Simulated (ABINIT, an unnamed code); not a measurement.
# Do two plane-wave codes agree on LiGeN (P6_3mc)?, part 2 of 2

At matched settings, how closely do two programs agree for LiGeN (P6_3mc)?

ABINIT 10.8.3 and the unnamed code; PBE and many-body steps on it, plane waves. Known limits of the many-body steps: not at the basis limit; exchange with frozen shells missing; no spin-orbit coupling; coarse k mesh.

So far. Step 3 (Screening, 3×3×1 mesh, 71 bands, screening to 114.3 eV): Local fields lower ε∞ by 11 %. On a Γ-centred mesh this coarse the value itself is usually too large, while a short band sum pulls it down. Step 4 (ABINIT, norm-conserving, Godby-Needs plasmon pole): The gap on the mesh goes from 2.61 eV to 3.29 eV, a correction of +0.68 eV.

### 6. ABINIT, norm-conserving, contour deformation

This step: G0W0 on PBE, plane waves, norm-conserving pseudopotentials.

run.abi

```
acell 3*1.0 Angstrom
rprim 
  3.012408535488 -0.000000000022 0.000000000000
  -1.506204267725 2.608822318321 0.000000000000
  0.000000000000 0.000000000000 9.419459000000
ntypat 3
znucl 3 32 7
natom 6
typat 1 1 2 2 3 3
xred 
  0.666666666667 0.333333333333 0.743392000000
  0.333333333333 0.666666666667 0.243392000000
  -0.000000000000 -0.000000000000 0.498023000000
  -0.000000000000 -0.000000000000 0.998023000000
  0.333333333333 0.666666666667 0.603223000000
  0.666666666667 0.333333333333 0.103223000000
pp_dirpath "pseudos"
pseudos "Li.upf, Ge.upf, N.upf"
ecut 36
ngkpt 3 3 1
nshiftk 1
shiftk 0 0 0
kptopt 1
chksymbreak 0
istwfk *1
occopt 1
irdwfk 1
optdriver 4
nband 71
gwcalctyp 2
ecutsigx 36
symsigma 1
nkptgw 2
kptgw 
  0.3333333333 0.3333333333 0.0000000000
  0.0000000000 0.0000000000 0.0000000000
bdgw 
  21 24
  18 24
ecuteps 4.2
irdscr 1
indata_prefix "in"
outdata_prefix "out"
tmpdata_prefix "tmp"
```

Command:

```bash
OMP_NUM_THREADS=1 mpirun -n 4 abinit run.abi > log
```

Numbers of over 12 decimals in the logs are rounded to 6 here.

The program printed:

```text
.Version 10.8.3 of ABINIT. v10.8.2 released Aug 2026.

 Symmetries : space group P6_3 m c (#186); Bravais hP (primitive hexag.)
[... echo of the input left out ...]
== DATASET  1 ==================================================================
-   mpi_nproc: 4, omp_nthreads: 1 (-1 if OMP is not activated)

--- !DatasetInfo
iteration_state: {dtset: 1, }
dimensions: {natom: 6, nkpt: 3, mband: 71, nsppol: 1, nspinor: 1, nspden: 1, mpw: 5227, }
cutoff_energies: {ecut:  36.0, pawecutdg:  -1.0, }
electrons: {nelect:   4.40000000E+01, charge:   0.00000000E+00, occopt:   1.00000000E+00, tsmear:   1.00000000E-02, }

 SIGMA: Calculation of the GW corrections

 Based on a program developped by R.W. Godby, V. Olevano, G. Onida, and L. Reining.
 Incorporated in ABINIT by V. Olevano, G.-M. Rignanese, and M. Torrent.
.Using double precision arithmetic ; gwpc =  8

[... cell and pseudopotentials left out ...]
--------------------------------------------------------------------------------

 ==== K-mesh for the wavefunctions ====
 Number of points in the irreducible wedge :     3
[... list of points left out ...]
 Together with 12 symmetry operations and time-reversal symmetry
 yields     9 points in the full Brillouin Zone.

 ==== Q-mesh for screening function ====
 Number of points in the irreducible wedge :     3
[... list of points left out ...]
 Together with 12 symmetry operations and time-reversal symmetry
 yields     9 points in the full Brillouin Zone.

 vcoul_init : cutoff-mode = AUXILIARY_FUNCTION
 q-points for optical limit:   1
     1)      0.000010    0.000020    0.000030
 setmesh: FFT mesh size selected  =    27x   27x  100
          total number of points  =        72900

 Number of electrons calculated from density =   44.0000; Expected =   44.0000
[...]
number of omega for Sigma on real axis              0
 max omega for Sigma on real axis  [eV]           0.00
 zcut for avoiding poles [eV]                     0.10

 EPSILON^-1 parameters (SCR file):
 dimension of the eps^-1 matrix on file            215
 dimension of the eps^-1 matrix used               215
 number of plane-waves for wavefunctions          5227
 number of bands                                    71
 number of q-points in IBZ                           3
 number of frequencies                              24
 number of real frequencies                         16
 number of imag frequencies                          8

 matrix elements of self-energy operator (all in [eV])

 Perturbative Calculation

--- !SelfEnergy_ee
iteration_state: {dtset: 1, }
kpoint     : [   0.333,    0.333,    0.000, ]
spin       : 1
KS_gap     :    2.611
QP_gap     :    3.639
Delta_QP_KS:    1.028
data: !SigmaeeData |
     Band     E0 <VxcDFT>   SigX SigC(E0)      Z dSigC/dE  Sig(E)    E-E0       E
       21   2.661 -12.067 -15.215   2.563   0.727  -0.375 -12.492  -0.426   2.235
       21   0.000   0.000   0.000   0.043   0.000   0.000   0.031   0.031   0.031
       22   3.782 -13.602 -16.551   2.461   0.757  -0.322 -13.971  -0.369   3.414
[...]
--- !SelfEnergy_ee
iteration_state: {dtset: 1, }
kpoint     : [   0.000,    0.000,    0.000, ]
spin       : 1
KS_gap     :    2.863
QP_gap     :    3.312
Delta_QP_KS:    0.449
data: !SigmaeeData |
     Band     E0 <VxcDFT>   SigX SigC(E0)      Z dSigC/dE  Sig(E)    E-E0       E
[...]
24   7.465 -13.785  -8.696  -4.078   0.755  -0.324 -13.021   0.764   8.228
       24   0.000   0.000   0.000  -0.002   0.000   0.000  -0.002  -0.002  -0.002

== END DATASET(S) ==============================================================
================================================================================

 -outvars: echo values of variables after computation  --------
           etotal      0.0000000000E+00
            nband          71
             nkpt           3
          spgroup         186
 [... the other variables as echoed above ...]

 Calculation completed.
```

Numbers from this step:

| Item | Value |
| --- | --- |
| G0W0 gap on the points computed | 3.294 eV |
| starting gap on the mesh | 2.611 eV |
| k of the valence top | 0, 0, 0 |
| k of the conduction bottom | 0.3333, 0.3333, 0 |
| Z at the valence top | 0.734 |
| Z at the conduction bottom | 0.767 |
| least direct G0W0 gap on the computed points | 3.312 eV |

Against G0W0 in ABINIT (3×3×1 mesh, 71 bands, screening to 114.3 eV, Godby-Needs plasmon pole), the gap moves by +0.005 eV.

### 7. The unnamed code, norm-conserving, Godby-Needs plasmon pole

This step: unnamed code; G0W0 on PBE, plane waves, norm-conserving pseudopotentials.

Now the one-shot GW correction: screening in the RPA, then the self-energy of the levels asked for.

input.yaml

```yaml
crystal:
  lattice:
    - [3.0124085355, 0.0, 0.0]
    - [-1.5062042677, 2.6088223183, 0.0]
    - [0.0, 0.0, 9.419459]
  atoms:
    - { symbol: Li, position: [0.6666666667, 0.3333333333, 0.743392] }
    - { symbol: Li, position: [0.3333333333, 0.6666666667, 0.243392] }
    - { symbol: Ge, position: [0.0, 0.0, 0.498023] }
    - { symbol: Ge, position: [0.0, 0.0, 0.998023] }
    - { symbol: "N", position: [0.3333333333, 0.6666666667, 0.603223] }
    - { symbol: "N", position: [0.6666666667, 0.3333333333, 0.103223] }
kpoints:
  mp_grid: { grid: [3, 3, 1] }
hamiltonian:
  xc: pbe
  pseudopotentials: { kind: nc, accuracy: standard }
scf:
  occupations: { method: fixed }
gw:
  n_empty_bands: 49
  ecut_chi: 114.29
  qp_bands: [v2, c2]
  qp_kpoints: [[0.3333333333333, 0.3333333333333, 0.0], [0.0, 0.0, 0.0]]
  screening: { model: godby_needs }
  pair_densities: pseudo
  plasmon_pole_fit_frequency: 28.628
basis:
  ecutwfc: 979.61
```

Command:

```bash
dft run input.yaml --threads 4 --pin off --max-ram 5529MiB --backend cpu --events-out ev --progress --plain --runs-dir out
```

The program printed:

```text
Warning: basis.ecutwfc = 979.61 eV is below the records' recommended 1142.878222 eV, and the density's cutoff is lower with it unless basis.ecutrho_ratio is high enough to keep the records' density cutoff: compare with a run at a higher cutoff
Engine: dft, aarch64-unknown-linux-gnu
Pseudopotentials: kind: nc
Pseudopotential: Li, nc, valence charge 3, recommended cutoff 1006.821291 eV (normal), Li.nc.paw (PseudoDojo's, or run here from an input of PseudoDojo's; its table is named by hamiltonian.pseudopotentials.accuracy)
Pseudopotential: Ge, nc, valence charge 14, recommended cutoff 1061.244064 eV (normal), Ge.nc.paw (PseudoDojo's, or run here from an input of PseudoDojo's; its table is named by hamiltonian.pseudopotentials.accuracy)
Pseudopotential: N, nc, valence charge 5, recommended cutoff 1142.878222 eV (normal), N.nc.paw (PseudoDojo's, or run here from an input of PseudoDojo's; its table is named by hamiltonian.pseudopotentials.accuracy)
Functional definition: PBE
  parameter kappa = 0.804
  parameter beta = 0.066725
  exchange = pbe_x(kappa = kappa, mu = beta*pi^2/3)
  correlation = pbe_c(beta = beta)
Crystal: 6 atoms, lattice volume = 74.026 Å³
Basis set: ecut = 979.61 eV, 5227 PW (Γ)
Bands: 28, of which v1, the nominal top of the filled ones, is band 22 counted from 1 (21 counted from 0)
Symmetry: 12 space group operations
Space group: P63mc (ITA 186), of the structure as read, at distance tolerance 4.2e-5 Å
k-points: 3 of 9
Non-local potential: Li, projectors of the file, l = 0: 2, l = 1: 2
Non-local potential: Ge, projectors of the file, l = 0: 2, l = 1: 2, l = 2: 2
Non-local potential: N, projectors of the file, l = 0: 2, l = 1: 2
Initial density: superposition of atomic densities (chi_scale 0.1, normalization cell, long waves kept (reshape's long-wave potential 0.12 eV rms))
Initial wavefunctions: pseudopotential atomic-orbital guess
Functional: x = pbe(κ = 0.804, μ = 0.219515), c = pbe(β = 0.066725)
SCF iter   1: F=—  HF=-5819.747290 eV  |F-HF|=—  |Δ(HF+E_count)|=         —  Δρ=6.71e-2  dr2=3.71e0  ethr=3.10e-3  ⟨swp⟩=4.7  Hψ=303  notcnv=0  defer=12
preconditioner: auto → Resta (q_TF=auto, 2.502 Å⁻¹)  ε∞=2.9  [insulator: Δε(μ)=2.736 eV  Ē_g=20.032 eV  n_scr=24 (ndim 8)  ℏωp=27.3 eV  f_vac=0.000  ε∞_Penn≈2.9]
SCF iter   2: F=—  HF=-5818.848198 eV  |F-HF|=—  |Δ(HF+E_count)|=   8.99e-1  Δρ=2.95e-2  dr2=5.08e-1  ethr=3.10e-3  ⟨swp⟩=3.0  Hψ=153  notcnv=0  defer=12
SCF iter   3: F=—  HF=-5818.770751 eV  |F-HF|=—  |Δ(HF+E_count)|=   7.74e-2  Δρ=1.36e-2  dr2=1.22e-1  ethr=1.15e-3  ⟨swp⟩=2.7  Hψ=122  notcnv=0  defer=12
SCF iter   4: F=—  HF=-5818.763038 eV  |F-HF|=—  |Δ(HF+E_count)|=   7.71e-3  Δρ=2.52e-3  dr2=3.68e-3  ethr=2.76e-4  ⟨swp⟩=3.0  Hψ=144  notcnv=0  defer=12
SCF iter   5: F=—  HF=-5818.764634 eV  |F-HF|=—  |Δ(HF+E_count)|=   1.60e-3  Δρ=5.60e-4  dr2=1.57e-4  ethr=8.37e-6  ⟨swp⟩=2.3  Hψ=120  notcnv=0  defer=12
SCF iter   6: F=—  HF=-5818.764765 eV  |F-HF|=—  |Δ(HF+E_count)|=   1.31e-4  Δρ=1.13e-4  dr2=5.18e-6  ethr=3.57e-7  ⟨swp⟩=2.0  Hψ=128  notcnv=0  defer=12
SCF iter   7: F=—  HF=-5818.764773 eV  |F-HF|=—  |Δ(HF+E_count)|=   7.99e-6  Δρ=1.50e-5  dr2=1.22e-7  ethr=1.18e-8  ⟨swp⟩=2.0  Hψ=107  notcnv=0  defer=5
SCF iter   8: F=-5818.764773 eV  HF=-5818.764773 eV  |F-HF|=5.08e-9  |Δ(HF+E_count)|=   2.00e-7  Δρ=2.69e-6  dr2=4.67e-9  ethr=2.27e-10  ⟨swp⟩=9.3  Hψ=287  notcnv=0
SCF 1 converged in 8 iterations: F = -5818.764773 eV  dr2 = 4.67e-9
NSCF: frozen V_eff on 3 k-points
G₀W₀ screening: q 1/3
[... further progress lines ...]
NSCF: frozen V_eff on 1 k-points
NSCF: frozen V_eff on 1 k-points
[...]
SCF converged after 8 iterations
Free energy (F): -5818.764773 eV
Harris-Foulkes:  -5818.764773 eV  (|F-HF|=5.08e-9)
Internal energy: -5818.764773 eV  (E = F + TS)
E sigma→0 (E₀):  -5818.764773 eV
Fermi energy:    8.114589 eV
--- Per-component energies (eV) ---
  E_band       = -419.072721
  E_kinetic    = 4329.938190
  E_local      = -4534.990991  (includes V_loc(G=0)·N_el)
  E_nonlocal   = -2878.555452
  E_hartree    = 1881.645386
  E_xc         = -1448.802713
  E_vxc        = -1098.755146  (∫ρ·V_xc dr)
  E_ewald      = -3167.999191
  E_smearing   = -0.000000  (= −TS)
  E_closure    = -0.000000  (closes the sum)
  Σ components = -5818.764773   (vs F -5818.764773, Δ=0.00e0)
--- Band table (eV) ---
  k-point 0: bands = [... 18 lower, 7.2353, 7.2362, 7.2362, 8.0011, 10.8077, 11.7728, 15.4171, 15.8808, ... 2 higher]
  k-point 1: bands = [... 18 lower, 5.9542, 6.0008, 6.8437, 8.1146, 10.9325, 11.2604, 12.8849, 14.0765, ... 2 higher]
  k-point 2: bands = [... 18 lower, 5.2089, 5.2089, 6.9268, 8.0630, 10.6675, 10.6675, 12.5331, 12.5331, ... 2 higher]
--- G₀W₀: ω_p = 28.6280 eV, 9 q-points, 49 empty bands' worth ---
  eigenvalues of the whole cell's RPA ε∞ on this k-mesh (on a slab, of 1 + 4πα/V) = 7.3361, 13.0414, 13.0414; static W/v taken at q = 0 is 0.087862
  GN-PPA: 115534/379249 pairs with Re ω̃² < 0 across q-mesh
    ik  band        ε_KS         Σx   Σc(E_QP)       V_xc       Z   E_QP_lin       E_QP  E_QP is
     0    21      7.2362   -21.0254     4.0237   -17.3397  0.7635     7.5733     7.5741  root
     0    22      8.0011   -17.9576     3.1865   -14.8299  0.7703     8.0599     8.0599  root
     0    23     10.8077    -8.1536    -4.0911   -12.7667  0.7957    11.3315    11.3296  root
     0    24     11.7728    -8.7201    -4.3333   -13.8285  0.7912    12.5521    12.5478  root
     2    21      6.9268   -15.2938     2.6483   -12.0389  0.7867     6.3179     6.3202  root
     2    22      8.0630   -16.6160     2.5866   -13.5647  0.7851     7.5972     7.5984  root
     2    23     10.6675    -7.3249    -3.5922   -11.5491  0.7968    11.3020    11.2996  root
     2    24     10.6675    -7.3249    -3.5922   -11.5491  0.7968    11.3020    11.2996  root
```

Run time: 2.2 s. Hardware: 4 threads; peak memory 0.55 GiB.

This step gave:

| Property | Result |
| --- | --- |
| G0W0 gap on the points computed | 3.240 eV |
| starting gap on the mesh | 2.604 eV |
| Z at the valence top | 0.7703 |
| Z at the conduction bottom | 0.7968 |
| k of the valence top | 0, 0, 0 |
| k of the conduction bottom | 0.3333, 0.3333, 0 |
| gap by the linearised equation | 3.242 eV |

Against G0W0 in ABINIT (3×3×1 mesh, 71 bands, screening to 114.3 eV, Godby-Needs plasmon pole), the gap moves by −0.049 eV.

### 8. The unnamed code, PAW, contour deformation

This step: G0W0 on PBE, plane waves, PAW.

Edit input.yaml of step 7 so:

```diff
@@ -16,3 +16,2 @@
   xc: pbe
-  pseudopotentials: { kind: nc, accuracy: standard }
 scf:
@@ -24,6 +23,2 @@
   qp_kpoints: [[0.3333333333333, 0.3333333333333, 0.0], [0.0, 0.0, 0.0]]
-  screening: { model: godby_needs }
-  pair_densities: pseudo
-  plasmon_pole_fit_frequency: 28.628
-basis:
-  ecutwfc: 979.61
+  screening: { model: contour_deformation }
```

The program printed:

```text
[...]
Crystal: 6 atoms, lattice volume = 74.026 Å³
Basis set: ecut = 420 eV, 1399 PW (Γ)
Bands: 28, of which v1, the nominal top of the filled ones, is band 22 counted from 1 (21 counted from 0)
Symmetry: 12 space group operations
[...]
k-points: 3 of 9
[...]
SCF iter   1: F=—  HF=-9768.354189 eV  |F-HF|=—  |Δ(HF+E_count)|=         —  Δρ=7.61e-3  dr2=5.25e-2  ethr=1.77e-3  ⟨swp⟩=4.7  Hψ=301  notcnv=0  defer=12
[...]
SCF iter   7: F=-9768.342164 eV  HF=-9768.342164 eV  |F-HF|=2.86e-9  |Δ(HF+E_count)|=   4.92e-7  Δρ=4.20e-6  dr2=9.90e-9  ethr=2.27e-10  ⟨swp⟩=9.0  Hψ=286  notcnv=0
SCF 1 converged in 7 iterations: F = -9768.342164 eV  dr2 = 9.90e-9
[...]
NSCF: frozen V_eff on 3 k-points
G₀W₀ screening: q 1/3
[... further progress lines ...]
[...]
SCF converged after 7 iterations
Free energy (F): -9768.342164 eV
[...]
Internal energy: -9768.342164 eV  (E = F + TS)
E sigma→0 (E₀):  -9768.342164 eV
Fermi energy:    7.559532 eV
[...]
--- Band table (eV) ---
  k-point 0: bands = [... 18 lower, 6.6816, 6.6831, 6.6831, 7.4534, 10.2434, 11.2112, 14.8290, 15.3056, ... 2 higher]
  k-point 1: bands = [... 18 lower, 5.3967, 5.4432, 6.2906, 7.5595, 10.3821, 10.7094, 12.3249, 13.5196, ... 2 higher]
  k-point 2: bands = [... 18 lower, 4.6456, 4.6456, 6.3669, 7.5055, 10.1221, 10.1221, 11.9896, 11.9896, ... 2 higher]
--- G₀W₀: contour deformation, 6 samples at zero and on the imaginary axis and 1 off it, 9 q-points, 49 empty bands' worth ---
[...]
0    21      6.6831   -22.0952     3.9845   -18.3484  0.7327     6.9198     6.9208  root
     0    22      7.4534   -18.6406     3.1471   -15.5911  0.7381     7.5509     7.5511  root
     0    23     10.2434    -9.2770    -4.1439   -14.2483  0.7717    11.0823    11.0707  root
     0    24     11.2112    -9.7900    -4.4799   -15.3433  0.7612    12.3139    12.2846  root
     2    21      6.3669   -15.7712     2.5718   -13.0276  0.7377     6.1941     6.1950  root
     2    22      7.5055   -17.2336     2.4088   -14.8103  0.7568     7.4910     7.4910  root
     2    23     10.1221    -8.2164    -3.6264   -12.4456  0.7678    10.7310    10.7249  root
     2    24     10.1221    -8.2164    -3.6264   -12.4456  0.7678    10.7310    10.7249  root
```

The job ended after 1.3 s (4 threads; peak memory 0.43 GiB; 3.8 s of CPU time).

This step gave:

- G0W0 gap on the points computed: 3.174 eV
- starting gap on the mesh: 2.617 eV
- Z at the valence top: 0.7381
- Z at the conduction bottom: 0.7678
- k of the valence top: 0, 0, 0
- k of the conduction bottom: 0.3333, 0.3333, 0
- gap by the linearised equation: 3.180 eV

Against G0W0 in ABINIT (3×3×1 mesh, 71 bands, screening to 114.3 eV, contour deformation), the gap moves by −0.120 eV.

### 9. The unnamed code, norm-conserving, contour deformation

This step: G0W0 on PBE, plane waves, norm-conserving pseudopotentials.

Edit input.yaml of step 8 so:

```diff
@@ -16,2 +16,3 @@
   xc: pbe
+  pseudopotentials: { kind: nc, accuracy: standard }
 scf:
@@ -24 +25,4 @@
   screening: { model: contour_deformation }
+  pair_densities: pseudo
+basis:
+  ecutwfc: 979.61
```

The program printed:

```text
[...]
Crystal: 6 atoms, lattice volume = 74.026 Å³
Basis set: ecut = 979.61 eV, 5227 PW (Γ)
Bands: 28, of which v1, the nominal top of the filled ones, is band 22 counted from 1 (21 counted from 0)
Symmetry: 12 space group operations
[...]
k-points: 3 of 9
[...]
0    23     10.8077    -8.1536    -4.0759   -12.7667  0.7711    11.3495    11.3449  root
     0    24     11.7728    -8.7201    -4.3622   -13.8285  0.7605    12.5314    12.5188  root
     2    21      6.9268   -15.2938     2.7672   -12.0389  0.7381     6.4306     6.4392  root
     2    22      8.0630   -16.6160     2.6379   -13.5647  0.7569     7.6469     7.6497  root
     2    23     10.6675    -7.3249    -3.5948   -11.5491  0.7690    11.3036    11.2969  root
     2    24     10.6675    -7.3249    -3.5948   -11.5491  0.7690    11.3036    11.2969  root
[key lines of the parts left out:]
SCF converged after 8 iterations
Free energy (F): -5818.764773 eV
Fermi energy:    8.114589 eV
```

Wall time 2.2 s (4 threads); peak memory 0.55 GiB; 7.8 s of CPU time.

Numbers from this step:

| Property | Result |
| --- | --- |
| G0W0 gap on the points computed | 3.223 eV |
| starting gap on the mesh | 2.604 eV |
| k of the valence top | 0, 0, 0 |
| k of the conduction bottom | 0.3333, 0.3333, 0 |
| gap by the linearised equation | 3.229 eV |

Against G0W0 in ABINIT (3×3×1 mesh, 71 bands, screening to 114.3 eV, contour deformation), the gap moves by −0.071 eV.

### 10. Side by side

Times are wall times on the hardware named with each run, good to a factor of about two. A run's time includes the screening step that it read.

```csv
run,mesh,bands,screening cutoff (eV),DFT gap (eV),gap on the mesh (eV),direct (eV),ε∞ used,time
"ABINIT, norm-conserving, Godby-Needs plasmon pole",3×3×1,71,114.3,2.611,3.289,3.304,11.97,-
"ABINIT, norm-conserving, contour deformation",3×3×1,71,114.3,2.611,3.294,3.312,12.19,-
"unnamed code, norm-conserving, Godby-Needs plasmon pole",3×3×1,71,114.29,2.604,3.240,-,11.14,2.2 s
"unnamed code, PAW, contour deformation",3×3×1,71,114.29,2.617,3.174,-,11.15,1.3 s
"unnamed code, norm-conserving, contour deformation",3×3×1,71,114.29,2.604,3.223,-,11.14,2.2 s
```

### 11. Results

```
ABINIT, norm-conserving, Godby-Needs plasmon pole : 3.289 eV
ABINIT, norm-conserving, contour deformation      : 3.294 eV
unnamed code, norm-conserving, Godby-Needs plasmon pole : 3.240 eV
unnamed code, PAW, contour deformation                  : 3.174 eV
unnamed code, norm-conserving, contour deformation      : 3.223 eV
known limits                                      : not at the basis limit; exchange with frozen shells missing; no spin-orbit coupling; coarse k mesh
```

**Reading.** The unnamed code, norm-conserving, Godby-Needs plasmon pole lies −0.049 eV from ABINIT, norm-conserving, Godby-Needs plasmon pole; the starts differ by −0.007 eV and the shifts by −0.043 eV. The unnamed code, PAW, contour deformation lies −0.120 eV from ABINIT, norm-conserving, contour deformation; the starts differ by +0.005 eV and the shifts by −0.126 eV. The unnamed code solves the quasiparticle equation for its root while ABINIT linearises it; linearised, the unnamed code gives 3.180 eV, −0.114 eV from ABINIT. The unnamed code, norm-conserving, contour deformation lies −0.071 eV from ABINIT, norm-conserving, contour deformation; the starts differ by −0.007 eV and the shifts by −0.065 eV. The unnamed code solves the quasiparticle equation for its root while ABINIT linearises it; linearised, the unnamed code gives 3.229 eV, −0.065 eV from ABINIT. Rows with PAW differ in potentials and in the treatment of core-valence exchange; only pairs with norm-conserving files and the same frequency model test the programs themselves. The unnamed code builds its density on the GW mesh itself and its time holds the whole chain; ABINIT read a density from a denser mesh. Bands and cutoff are finite, so the gap is not at the basis limit. The miss can reach some tenths of an eV and take either sign; the mesh is an error of its own. In the G0W0 runs levels were corrected at 2 k points alone, so a gap called «on the mesh» is the least over those, and an edge elsewhere would be missed. A denser mesh or path gives a starting gap of 1.45 eV: the GW mesh misses a band edge, so its gaps are not the fundamental one. The 3×3×1 mesh is coarse for this cell (its supercell is 9 Å along the shortest edge). The RPA ε∞ on it, from the PBE start, is 7.34 and 13.04; such meshes misread the long-range screening, most where the gap is narrow. The norm-conserving file of at least one element keeps a d shell over frozen s and p shells of the same row. Exchange with those shells is missing from the self-energy, an error of 0.3 to 0.9 eV in cases checked, whose sign depends on which edge lies on those atoms. The many-body steps are scalar-relativistic: spin-orbit coupling is not in them.

[Paths, hosts, dates, memory and timing lines, banners, echoed tables and standing remarks are left out of the program output.]

[Logs are printed without paths, hosts, clocks, repeated set-up lines and the standing remarks that a program may print on its own settings, such as how far it seeks lower states.]

[Runs of the session that timed out or met a known fault of the program may be left out.]

[Hosts, paths, dates, database ids (printed as entryN), source tags and the programs' standing remarks are cut or masked in the printed files.]

[G0W0 gaps are taken among the corrected bands and points alone; a level outside them can change the order at an edge.]

[Where the unnamed code stands beside ABINIT at settings called matched, ABINIT's density can come from a denser mesh and the files from another edition; pairs whose starting gaps differed by over 0.03 eV were left out, so agreement reads better than it is.]
